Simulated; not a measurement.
**EuGa2Sb2: which magnetic order is lowest**

A self-consistent run ends on one state, which hangs on the start. Several orders of EuGa2Sb2 are therefore started and their energies compared.

Main program and level: unnamed code; PBEsol with U = 6 eV on Eu f; plane-wave spin-polarised DFT, collinear, default PAW files, self-consistent single point.

### 1. The starting structure

Symmetry: Pnma, No. 62, orthorhombic system. The conventional cell has a = 18.259 Å, b = 4.348 Å, c = 6.716 Å, α = 90.00°, β = 90.00°, γ = 90.00°. Eu has 5 Ga at 3.21 to 3.48 Å and 6 Sb at 3.39 to 3.48 Å nearest. Ga has 1 Ga at 2.51 Å and 3 Sb at 2.69 to 2.70 Å and 3 Eu at 3.45 to 3.48 Å nearest. Ga has 1 Ga at 2.51 Å and 3 Sb at 2.69 to 2.88 Å and 2 Eu at 3.21 Å nearest. Sb has 3 Ga at 2.69 to 2.70 Å and 3 Eu at 3.39 to 3.45 Å nearest. Nearest to Sb lie 3 Ga at 2.69 to 2.88 Å and 3 Eu at 3.44 to 3.48 Å. Farther neighbours are not listed.

### 2. Start 1: ferro ++++

The first start has every moment pointing the same way.

Contents of input.yaml:

```yaml
crystal:
  lattice:
    - [18.25863421, 0.0, 0.0]
    - [0.0, 4.34833245, 0.0]
    - [0.0, 0.0, 6.71559364]
  atoms:
    - { symbol: Eu, position: [0.384213, 0.75, 0.73182108], spin: 7.0 }
    - { symbol: Eu, position: [0.884213, 0.75, 0.76817892], spin: 7.0 }
    - { symbol: Eu, position: [0.615787, 0.25, 0.26817892], spin: 7.0 }
    - { symbol: Eu, position: [0.115787, 0.25, 0.23182108], spin: 7.0 }
    - { symbol: Ga, position: [0.2079611, 0.75, 0.54840402] }
    - { symbol: Ga, position: [0.7079611, 0.75, 0.95159598] }
    - { symbol: Ga, position: [0.7920389, 0.25, 0.45159598] }
    - { symbol: Ga, position: [0.2920389, 0.25, 0.04840402] }
    - { symbol: Ga, position: [0.5707278, 0.75, 0.9390565] }
    - { symbol: Ga, position: [0.0707278, 0.75, 0.5609435] }
    - { symbol: Ga, position: [0.4292722, 0.25, 0.0609435] }
    - { symbol: Ga, position: [0.9292722, 0.25, 0.4390565] }
    - { symbol: Sb, position: [0.21277926, 0.75, 0.94813033] }
    - { symbol: Sb, position: [0.71277926, 0.75, 0.55186967] }
    - { symbol: Sb, position: [0.78722074, 0.25, 0.05186967] }
    - { symbol: Sb, position: [0.28722074, 0.25, 0.44813033] }
    - { symbol: Sb, position: [0.4698511, 0.75, 0.26854314] }
    - { symbol: Sb, position: [0.9698511, 0.75, 0.23145686] }
    - { symbol: Sb, position: [0.5301489, 0.25, 0.73145686] }
    - { symbol: Sb, position: [0.0301489, 0.25, 0.76854314] }
magnetization:
  spin_polarized: true
kpoints:
  mp_grid: { grid: [2, 8, 6] }
hamiltonian:
  xc: pbesol
  hubbard: { sites: [{ species: Eu, l: f, u_eff: 6.0 }] }
scf:
  occupations: { method: fermi_dirac, width: 0.1 }
  lower_state_search: "off"
checkpoint:
  write: ground.run
  compress: false
  write_wavefunctions: false
  write_every: 100000
```

Command:

```
> dft run input.yaml --threads 32 --pin off --max-ram 143360MiB --backend cuda --events-out ev --progress --plain --runs-dir out
```

Numbers of over 12 decimals in the logs are rounded to 6 here.

Output:

```text
Eu: projections on atomic orbitals take those of the free atom [Kr 4d10] 4f7 5s2 5p6 5d0 6s2, of charge +0.00 (hamiltonian.pseudopotentials.projection_atoms); the dataset's partial waves leave at most 1.0e-3 of an orbital's norm unspanned inside its sphere
Ga: projections on atomic orbitals take those of the free atom [Ar] 3d10 4s2 4p1, of charge +0.00 (hamiltonian.pseudopotentials.projection_atoms); the dataset's partial waves leave at most 1.1e-6 of an orbital's norm unspanned inside its sphere
Sb: projections on atomic orbitals take those of the free atom [Kr] 4d10 5s2 5p3, of charge +0.00 (hamiltonian.pseudopotentials.projection_atoms); the dataset's partial waves leave at most 3.6e-6 of an orbital's norm unspanned inside its sphere
Engine: dft, aarch64-unknown-linux-gnu
Pseudopotentials: kind: paw
Pseudopotential: Eu, paw, valence charge 17, recommended cutoff 420 eV (normal), Eu.paw
Pseudopotential: Ga, paw, valence charge 13, recommended cutoff 420 eV (normal), Ga.paw
Pseudopotential: Sb, paw, valence charge 15, recommended cutoff 420 eV (normal), Sb.paw
Functional definition: PBEsol
  exchange = pbesol_x
  correlation = pbesol_c
concurrent solve slots: 28 of 32 are kept, ahead of what memory takes: no pass of the eigensolver takes more rounds on 28
device memory: the entry about to start is reckoned to put 31.4 GiB on a device that reports 182.5 GiB free
GPU FFT provider: cuFFT
GPU libraries: cuBLAS 13.8.1, cuFFT 12.4.0, cuSOLVER 12.3.2
GPU matrix products: emulated (plane waves: as basis.precision tells), large ones in fixed point in workspaces of 1.00 GiB
Crystal: 20 atoms, lattice volume = 533.182 Å³
Basis set: ecut = 420 eV, 10485 PW (Γ)
Bands: 192, of which v1, the nominal top of the filled ones, is band 146 counted from 1 (145 counted from 0)
Symmetry: 8 space group operations
Space group: Pnma (ITA 62), of the structure as read, at distance tolerance 8.1e-5 Å
Magnetic group: BNS 62.441 (UNI 539), of the structure as read, at distance tolerance 8.1e-5 Å
k-points: 40 of 96
Non-local potential: Eu, projectors of the file, l = 0: 3, l = 1: 2, l = 2: 2, l = 3: 3
Non-local potential: Ga, projectors of the file, l = 0: 2, l = 1: 2, l = 2: 3, l = 3: 1
Non-local potential: Sb, projectors of the file, l = 0: 2, l = 1: 2, l = 2: 2, l = 3: 2
PAW form: soft (Blöchl's): semilocal exchange-correlation on the pseudo side does not see the compensation charge
PAW frozen core: Eu, regenerated for the run's functional, and the local potential with it (the file was generated under x = pbe(κ = 0.804, μ = 0.219515), c = pbe(β = 0.066725))
PAW frozen core: Ga, regenerated for the run's functional, and the local potential with it (the file was generated under x = pbe(κ = 0.804, μ = 0.219515), c = pbe(β = 0.066725))
PAW frozen core: Sb, regenerated for the run's functional, and the local potential with it (the file was generated under x = pbe(κ = 0.804, μ = 0.219515), c = pbe(β = 0.066725))
PAW one-centre angular grid: Eu, 590 points (default); XC on 64 Gauss nodes
PAW one-centre angular grid: Ga, 590 points (default); XC on 64 Gauss nodes
PAW one-centre angular grid: Sb, 590 points (default); XC on 64 Gauss nodes
Initial density: superposition of atomic densities (chi_scale 0.1, normalization cell)
Starting moments: Σ|m| = 28 μB on 4 of 20 sites
Initial wavefunctions: pseudopotential atomic-orbital guess
GPU buffer pool allocated for 168750 grid points (all kernels)
GPU transforms: local potential and band sums: pruned to the plane-wave sphere, on 125×30×45
Functional: x = pbesol(κ = 0.804, μ = 0.123457), c = pbesol(β = 0.046)
SCF iter   1: F=—  HF=-115870.900133 eV  |F-HF|=—  |Δ(HF+E_count)|=         —  Δρ=1.78e-1 (↑1.78e-1 ↓1.34e-1)  dr2=1.39e1  dr2_m=1.18e2  M=28.383 μB ∫|m|=30.360 μB  β_m=1.00  ethr=3.10e-3  ⟨swp⟩=6.1  Hψ=59286  notcnv=0
preconditioner: auto → Kerker (q_TF=auto, 2.468 Å⁻¹)  [metal: Δε(μ)=0.011 eV  Ē_g=13.241 eV  σ=0.100 eV  W_gap=0.03  n_scr=144 (ndim 8)  ℏωp=23.0 eV  f_vac=0.000  D(μ)=2.40/eV (n_scr^D=4)]
spin=Collinear: Kerker preconditioning applied to the charge; magnetization (m = ρ↑ − ρ↓) channel mixes plain (no charge-response kernel on spin).
SCF iter   2: F=—  HF=-115843.257674 eV  |F-HF|=—  |Δ(HF+E_count)|=    2.76e1  Δρ=3.28e-2 (↑3.28e-2 ↓1.50e-2)  dr2=4.56e0  dr2_m=2.25e0  M=28.085 μB ∫|m|=29.488 μB  β_m=1.00  ethr=3.10e-3  ⟨swp⟩=3.0  Hψ=38906  notcnv=0  defer=1397
SCF iter   3: F=—  HF=-115854.471215 eV  |F-HF|=—  |Δ(HF+E_count)|=    1.12e1  Δρ=7.45e-3 (↑7.45e-3 ↓5.33e-3)  dr2=1.11e0  dr2_m=2.57e-2  M=28.036 μB ∫|m|=29.069 μB  β_m=1.00  ethr=1.56e-3  ⟨swp⟩=3.8  Hψ=29740  notcnv=0  defer=1495
SCF iter   4: F=—  HF=-115865.925592 eV  |F-HF|=—  |Δ(HF+E_count)|=    1.15e1  Δρ=6.07e-3 (↑6.07e-3 ↓2.26e-3)  dr2=1.79e-1  dr2_m=5.62e-2  M=28.014 μB ∫|m|=28.892 μB  β_m=0.30  ethr=3.82e-4  ⟨swp⟩=3.8  Hψ=31467  notcnv=0  defer=1572
SCF iter   5: F=—  HF=-115871.950244 eV  |F-HF|=—  |Δ(HF+E_count)|=    6.02e0  Δρ=3.44e-3 (↑1.52e-3 ↓3.44e-3)  dr2=7.18e-2  dr2_m=1.95e-2  M=28.024 μB ∫|m|=28.896 μB  β_m=1.00  ethr=6.14e-5  ⟨swp⟩=2.2  Hψ=28804  notcnv=0  defer=1578
SCF iter   6: F=—  HF=-115874.979498 eV  |F-HF|=—  |Δ(HF+E_count)|=    3.03e0  Δρ=3.42e-3 (↑3.42e-3 ↓1.32e-3)  dr2=3.78e-2  dr2_m=2.37e-2  M=28.011 μB ∫|m|=28.829 μB  β_m=0.30  ethr=2.46e-5  ⟨swp⟩=2.5  Hψ=29546  notcnv=0  defer=1609
SCF iter   7: F=—  HF=-115876.270496 eV  |F-HF|=—  |Δ(HF+E_count)|=    1.29e0  Δρ=1.58e-3 (↑1.11e-3 ↓1.58e-3)  dr2=6.29e-3  dr2_m=7.02e-3  M=28.017 μB ∫|m|=28.844 μB  β_m=1.00  ethr=1.29e-5  ⟨swp⟩=2.0  Hψ=26072  notcnv=0  defer=1609
SCF iter   8: F=—  HF=-115876.832454 eV  |F-HF|=—  |Δ(HF+E_count)|=   5.62e-1  Δρ=8.46e-4 (↑8.46e-4 ↓4.66e-4)  dr2=1.78e-3  dr2_m=1.92e-3  M=28.016 μB ∫|m|=28.840 μB  β_m=0.30  ethr=2.15e-6  ⟨swp⟩=2.0  Hψ=26614  notcnv=0  defer=1609
SCF iter   9: F=—  HF=-115877.071826 eV  |F-HF|=—  |Δ(HF+E_count)|=   2.39e-1  Δρ=5.69e-4 (↑3.86e-4 ↓5.69e-4)  dr2=7.80e-4  dr2_m=8.92e-4  M=28.019 μB ∫|m|=28.844 μB  β_m=1.00  ethr=6.08e-7  ⟨swp⟩=2.5  Hψ=26052  notcnv=0  defer=1609
SCF iter  10: F=—  HF=-115877.194817 eV  |F-HF|=—  |Δ(HF+E_count)|=   1.23e-1  Δρ=2.07e-4 (↑1.35e-4 ↓2.07e-4)  dr2=1.46e-4  dr2_m=1.24e-4  M=28.019 μB ∫|m|=28.844 μB  β_m=1.00  ethr=2.67e-7  ⟨swp⟩=2.5  Hψ=27702  notcnv=0  defer=1605
SCF iter  11: F=—  HF=-115877.252830 eV  |F-HF|=—  |Δ(HF+E_count)|=   5.80e-2  Δρ=1.26e-4 (↑5.81e-5 ↓1.26e-4)  dr2=1.23e-4  dr2_m=2.93e-5  M=28.019 μB ∫|m|=28.843 μB  β_m=0.30  ethr=4.98e-8  ⟨swp⟩=3.0  Hψ=28379  notcnv=0  defer=1605
Mixer restart at iter 11: flushing history
spin-set hold released at iteration 11 (site moments contracting): the magnetisation degrees of freedom join the quasi-Newton model from the next iteration; the mixer history was flushed
SCF iter  12: F=—  HF=-115877.280338 eV  |F-HF|=—  |Δ(HF+E_count)|=   2.75e-2  Δρ=1.61e-4 (↑8.75e-5 ↓1.61e-4)  dr2=9.55e-5  dr2_m=6.89e-5  M=28.019 μB ∫|m|=28.841 μB  β_m=0.65  ethr=4.20e-8  ⟨swp⟩=3.0  Hψ=26449  notcnv=0  defer=1605
SCF iter  13: F=—  HF=-115877.309696 eV  |F-HF|=—  |Δ(HF+E_count)|=   2.94e-2  Δρ=2.03e-4 (↑2.03e-4 ↓8.74e-5)  dr2=5.53e-5  dr2_m=1.02e-4  M=28.018 μB ∫|m|=28.836 μB  β_m=0.75  ethr=3.27e-8  ⟨swp⟩=3.1  Hψ=36312  notcnv=0  defer=1604
SCF iter  14: F=—  HF=-115877.309713 eV  |F-HF|=—  |Δ(HF+E_count)|=   1.67e-5  Δρ=3.35e-5 (↑2.91e-5 ↓3.35e-5)  dr2=1.85e-5  dr2_m=1.03e-6  M=28.018 μB ∫|m|=28.838 μB  β_m=0.69  ethr=1.89e-8  ⟨swp⟩=2.0  Hψ=23245  notcnv=0  defer=1604
SCF iter  15: F=—  HF=-115877.309703 eV  |F-HF|=—  |Δ(HF+E_count)|=   9.55e-6  Δρ=1.46e-5 (↑1.46e-5 ↓1.08e-5)  dr2=2.06e-6  dr2_m=7.03e-7  M=28.018 μB ∫|m|=28.837 μB  β_m=0.80  ethr=6.32e-9  ⟨swp⟩=2.0  Hψ=25029  notcnv=0  defer=1604
SCF iter  16: F=—  HF=-115877.309704 eV  |F-HF|=—  |Δ(HF+E_count)|=   7.23e-7  Δρ=4.52e-6 (↑4.04e-6 ↓4.52e-6)  dr2=9.25e-7  dr2_m=6.01e-8  M=28.018 μB ∫|m|=28.837 μB  β_m=0.90  ethr=7.06e-10  ⟨swp⟩=1.5  Hψ=16239  notcnv=0  defer=1604
SCF iter  17: F=—  HF=-115877.309704 eV  |F-HF|=—  |Δ(HF+E_count)|=   5.08e-8  Δρ=1.87e-6 (↑1.87e-6 ↓1.26e-6)  dr2=1.42e-7  dr2_m=5.38e-9  M=28.018 μB ∫|m|=28.837 μB  β_m=0.84  ethr=3.17e-10  ⟨swp⟩=2.0  Hψ=16412  notcnv=0  defer=1604
SCF iter  18: F=-115877.309704 eV  HF=-115877.309704 eV  |F-HF|=3.23e-8  |Δ(HF+E_count)|=   1.10e-8  Δρ=9.02e-7 (↑9.02e-7 ↓7.45e-7)  dr2=1.97e-8  dr2_m=3.88e-10  M=28.018 μB ∫|m|=28.837 μB  ethr=3.42e-11  ⟨swp⟩=16.6  Hψ=72806  notcnv=0
SCF 1 converged in 18 iterations: F = -115877.309704 eV  dr2 = 1.97e-8
  greatest PAW one-centre occupation: 1.000 electrons in one spin orbital (limit 2), on the Eu atom at site 3 (counted from 0), in its partial waves of l = 0
SCF converged after 18 iterations
Magnetization: 28.0182 μB (160.0091 up, 131.9909 down)
Absolute magnetization: 28.8383 μB (∫|ρ↑−ρ↓|, with the PAW one-centre terms)
Spin contamination: 0.1334 ħ² per cell (⟨S²⟩ above its minimum at these occupations)
Per-site moments (μB) at R_I (Å): [(6.919653, 1.323160), (6.919653, 1.323160), (6.919653, 1.323160), (6.919653, 1.323160), (-0.00739632, 1.034182), (-0.00739632, 1.034182), (-0.00739632, 1.034182), (-0.00739632, 1.034182), (-0.00767708, 1.034182), (-0.00767708, 1.034182), (-0.00767708, 1.034182), (-0.00767708, 1.034182), (-0.020003, 1.107909), (-0.020003, 1.107909), (-0.020003, 1.107909), (-0.020003, 1.107909), (-0.020659, 1.108361), (-0.020659, 1.108361), (-0.020659, 1.108361), (-0.020659, 1.108361)]
Free energy (F): -115877.309704 eV
Harris-Foulkes:  -115877.309704 eV  (|F-HF|=3.23e-8)
Internal energy: -115877.248936 eV  (E = F + TS)
E sigma→0 (E₀):  -115877.279320 eV
Entropy (-TS):   -0.060767 eV (-3.038 meV/atom)
Fermi energy:    9.904046 eV
--- Per-component energies (eV) ---
  E_band       = -1765.297358
  E_kinetic    = 3991.273761
  E_local      = -36869.233146  (includes V_loc(G=0)·N_el)
  E_nonlocal   = 8245.402923
  E_hartree    = 16574.540170
  E_xc         = -2351.933523
  E_vxc        = -2047.528071  (∫ρ·V_xc dr)
  E_hubbard    = 0.463913  (on-site DFT+U / exact-exchange correction)
  E_vhub       = -82.862909  (the Hubbard potential's part of the band-sum identity)
  E_paw        = -76752.313531  (= ΣΔE_a)
  E_vpaw       = -8151.439610  (= ΣTr[D̂ρ^β])
  E_aug_tail   = -0.000989  (compensation charges beyond the density's cutoff)
  E_ewald      = -28727.354518
  E_core_change = 11.906003  (= ΣΔE_core)
  E_smearing   = -0.060767  (= −TS)
  E_closure    = -0.000000  (closes the sum)
  Σ components = -115877.309704   (vs F -115877.309704, Δ=0.00e0)
Occupation matrices written to <dir>
```

It took 6 s on 1 × NVIDIA GB200 with 32 threads of Arm Neoverse V2, shared host; peak memory 2.6 GiB.

The column dr2 measures how far the density is from self-consistency, as an energy; F and HF (Harris–Foulkes) agree once it is small.

Site moment by atom:

```csv
atom,site moment (μB)
Eu1,6.92
Eu2,6.92
Eu3,6.92
Eu4,6.92
Ga5,-0.01
Ga6,-0.01
Ga7,-0.01
Ga8,-0.01
Ga9,-0.01
Ga10,-0.01
Ga11,-0.01
Ga12,-0.01
Sb13,-0.02
Sb14,-0.02
Sb15,-0.02
Sb16,-0.02
Sb17,-0.02
Sb18,-0.02
Sb19,-0.02
Sb20,-0.02
```

The run ends ferromagnetic, with moments up to 6.92 μB.

### 3. Run 2 (antiferro ++−−)

Opposed moments come next; the k mesh has the same density, so that energies compare.

input.yaml, as its differences from that of step 2:

```diff
@@ -8,4 +8,4 @@
     - { symbol: Eu, position: [0.884213, 0.75, 0.76817892], spin: 7.0 }
-    - { symbol: Eu, position: [0.615787, 0.25, 0.26817892], spin: 7.0 }
-    - { symbol: Eu, position: [0.115787, 0.25, 0.23182108], spin: 7.0 }
+    - { symbol: Eu, position: [0.615787, 0.25, 0.26817892], spin: -7.0 }
+    - { symbol: Eu, position: [0.115787, 0.25, 0.23182108], spin: -7.0 }
     - { symbol: Ga, position: [0.2079611, 0.75, 0.54840402] }
```

Output:

```text
[...]
GPU FFT provider: cuFFT
GPU libraries: cuBLAS 13.8.1, cuFFT 12.4.0, cuSOLVER 12.3.2
[...]
Crystal: 20 atoms, lattice volume = 533.182 Å³
Basis set: ecut = 420 eV, 10485 PW (Γ)
Bands: 192, of which v1, the nominal top of the filled ones, is band 146 counted from 1 (145 counted from 0)
Symmetry: 4 space group operations
[...]
k-points: 40 of 96
[...]
Starting moments: Σ|m| = 28 μB on 4 of 20 sites
Starting magnetic order: antiferromagnet; an inversion exchanges its spin sublattices: spin-degenerate at every k-point
[...]
GPU buffer pool allocated for 168750 grid points (all kernels)
[...]
SCF iter   1: F=—  HF=-115871.085140 eV  |F-HF|=—  |Δ(HF+E_count)|=         —  Δρ=1.58e-1 (↑1.58e-1 ↓1.58e-1)  dr2=1.41e1  dr2_m=1.18e2  M=0.000 μB ∫|m|=30.454 μB  β_m=1.00  ethr=3.10e-3  ⟨swp⟩=6.0  Hψ=61421  notcnv=0  defer=11
[...]
SCF iter  10: F=—  HF=-115877.201817 eV  |F-HF|=—  |Δ(HF+E_count)|=   1.24e-1  Δρ=1.70e-4 (↑1.70e-4 ↓1.70e-4)  dr2=1.95e-4  dr2_m=1.05e-4  M=-0.000 μB ∫|m|=28.829 μB  β_m=0.30  ethr=2.07e-7  ⟨swp⟩=3.0  Hψ=27166  notcnv=0  defer=1960
[...]
spin-set hold released at iteration 10 (settled: charge residual and site-moment steps within their bounds): the magnetisation degrees of freedom join the quasi-Newton model from the next iteration; the mixer history was flushed
SCF iter  11: F=—  HF=-115877.256976 eV  |F-HF|=—  |Δ(HF+E_count)|=   5.52e-2  Δρ=2.04e-4 (↑2.04e-4 ↓2.04e-4)  dr2=2.48e-4  dr2_m=1.54e-4  M=-0.000 μB ∫|m|=28.827 μB  β_m=0.65  ethr=6.68e-8  ⟨swp⟩=3.0  Hψ=26066  notcnv=0  defer=1960
[...]
SCF iter  18: F=-115877.315145 eV  HF=-115877.315145 eV  |F-HF|=3.39e-9  |Δ(HF+E_count)|=   1.59e-8  Δρ=4.12e-7 (↑4.08e-7 ↓4.12e-7)  dr2=8.52e-9  dr2_m=1.27e-10  M=0.000 μB ∫|m|=28.822 μB  ethr=3.42e-11  ⟨swp⟩=3.0  Hψ=32768  notcnv=0
SCF 1 converged in 18 iterations: F = -115877.315145 eV  dr2 = 8.52e-9
[...]
SCF converged after 18 iterations
Magnetization: 0.0000 μB (146.0000 up, 146.0000 down)
Absolute magnetization: 28.8248 μB (∫|ρ↑−ρ↓|, with the PAW one-centre terms)
[...]
Per-site moments (μB) at R_I (Å): [(6.927542, 1.323160), (6.927542, 1.323160), (-6.927542, 1.323160), (-6.927542, 1.323160), (0.000456036, 1.034182), (0.000456036, 1.034182), (-0.000456037, 1.034182), (-0.000456037, 1.034182), (-0.00264178, 1.034182), (-0.00264178, 1.034182), (0.00264178, 1.034182), (0.00264178, 1.034182), (0.00582812, 1.107909), (0.00582812, 1.107909), (-0.00582812, 1.107909), (-0.00582812, 1.107909), (-0.00427501, 1.108361), (-0.00427501, 1.108361), (0.00427501, 1.108361), (0.00427501, 1.108361)]
Free energy (F): -115877.315145 eV
[...]
Internal energy: -115877.254197 eV  (E = F + TS)
E sigma→0 (E₀):  -115877.284671 eV
Entropy (-TS):   -0.060947 eV (-3.047 meV/atom)
Fermi energy:    9.904419 eV
[...]
Occupation matrices written to <dir>
```

Elapsed: 7.2 s, on 1 × NVIDIA GB200 with 32 threads; peak memory 2.7 GiB; 74 s of CPU time.

Site moment by atom:

```csv
atom,site moment (μB)
Eu1,6.93
Eu2,6.93
Eu3,-6.93
Eu4,-6.93
Ga5,0.00
Ga6,0.00
Ga7,0.00
Ga8,0.00
Ga9,0.00
Ga10,0.00
Ga11,0.00
Ga12,0.00
Sb13,0.01
Sb14,0.01
Sb15,-0.01
Sb16,-0.01
Sb17,0.00
Sb18,0.00
Sb19,0.00
Sb20,0.00
```

The run ends antiferromagnetic, with moments up to 6.93 μB, 0.272 meV an atom below the first run in free energy.

### 4. Run 3 (antiferro +−−+)

A self-consistent run from these starting moments shows which magnetic state they lead to.

input.yaml, as its differences from that of step 3:

```diff
@@ -7,5 +7,5 @@
     - { symbol: Eu, position: [0.384213, 0.75, 0.73182108], spin: 7.0 }
-    - { symbol: Eu, position: [0.884213, 0.75, 0.76817892], spin: 7.0 }
+    - { symbol: Eu, position: [0.884213, 0.75, 0.76817892], spin: -7.0 }
     - { symbol: Eu, position: [0.615787, 0.25, 0.26817892], spin: -7.0 }
-    - { symbol: Eu, position: [0.115787, 0.25, 0.23182108], spin: -7.0 }
+    - { symbol: Eu, position: [0.115787, 0.25, 0.23182108], spin: 7.0 }
     - { symbol: Ga, position: [0.2079611, 0.75, 0.54840402] }
```

Output:

```text
[...]
GPU FFT provider: cuFFT
GPU libraries: cuBLAS 13.8.1, cuFFT 12.4.0, cuSOLVER 12.3.2
[...]
Crystal: 20 atoms, lattice volume = 533.182 Å³
Basis set: ecut = 420 eV, 10485 PW (Γ)
Bands: 192, of which v1, the nominal top of the filled ones, is band 146 counted from 1 (145 counted from 0)
Symmetry: 4 space group operations
[...]
Free energy (F): -115877.313049 eV
[...]
Internal energy: -115877.252993 eV  (E = F + TS)
E sigma→0 (E₀):  -115877.283021 eV
Entropy (-TS):   -0.060057 eV (-3.003 meV/atom)
Fermi energy:    9.906251 eV
[...]
Occupation matrices written to <dir>
[key lines of the parts left out:]
SCF converged after 18 iterations
Magnetization: 0.0000 μB (146.0000 up, 146.0000 down)
```

Wall time 6.4 s (1 × NVIDIA GB200 with 32 threads); peak memory 2.7 GiB.

Site moment by atom:

```csv
atom,site moment (μB)
Eu1,6.92
Eu2,-6.92
Eu3,-6.92
Eu4,6.92
Ga5,0.00
Ga6,0.00
Ga7,0.00
Ga8,0.00
Ga9,0.00
Ga10,0.00
Ga11,0.00
Ga12,0.00
Sb13,-0.02
Sb14,0.02
Sb15,0.02
Sb16,-0.02
Sb17,0.00
Sb18,0.00
Sb19,0.00
Sb20,0.00
```

The run ends antiferromagnetic, with moments up to 6.92 μB, 0.167 meV an atom below the first run in free energy.

(Continued in part 2 of 2.)

[Logs and program files are shortened in this print: banners, set-up blocks, solver, clock and traceback lines can be left out without a mark of their own.]

[Logs are printed without paths, hosts, clocks, repeated set-up lines and the standing remarks that a program may print on its own settings, such as how far it seeks lower states.]

[Hosts, paths, dates, database ids (printed as entryN), source tags and the programs' standing remarks are cut or masked in the printed files.]

[Where a cell is said to come from a database of computed structures, the database is the Materials Project.]
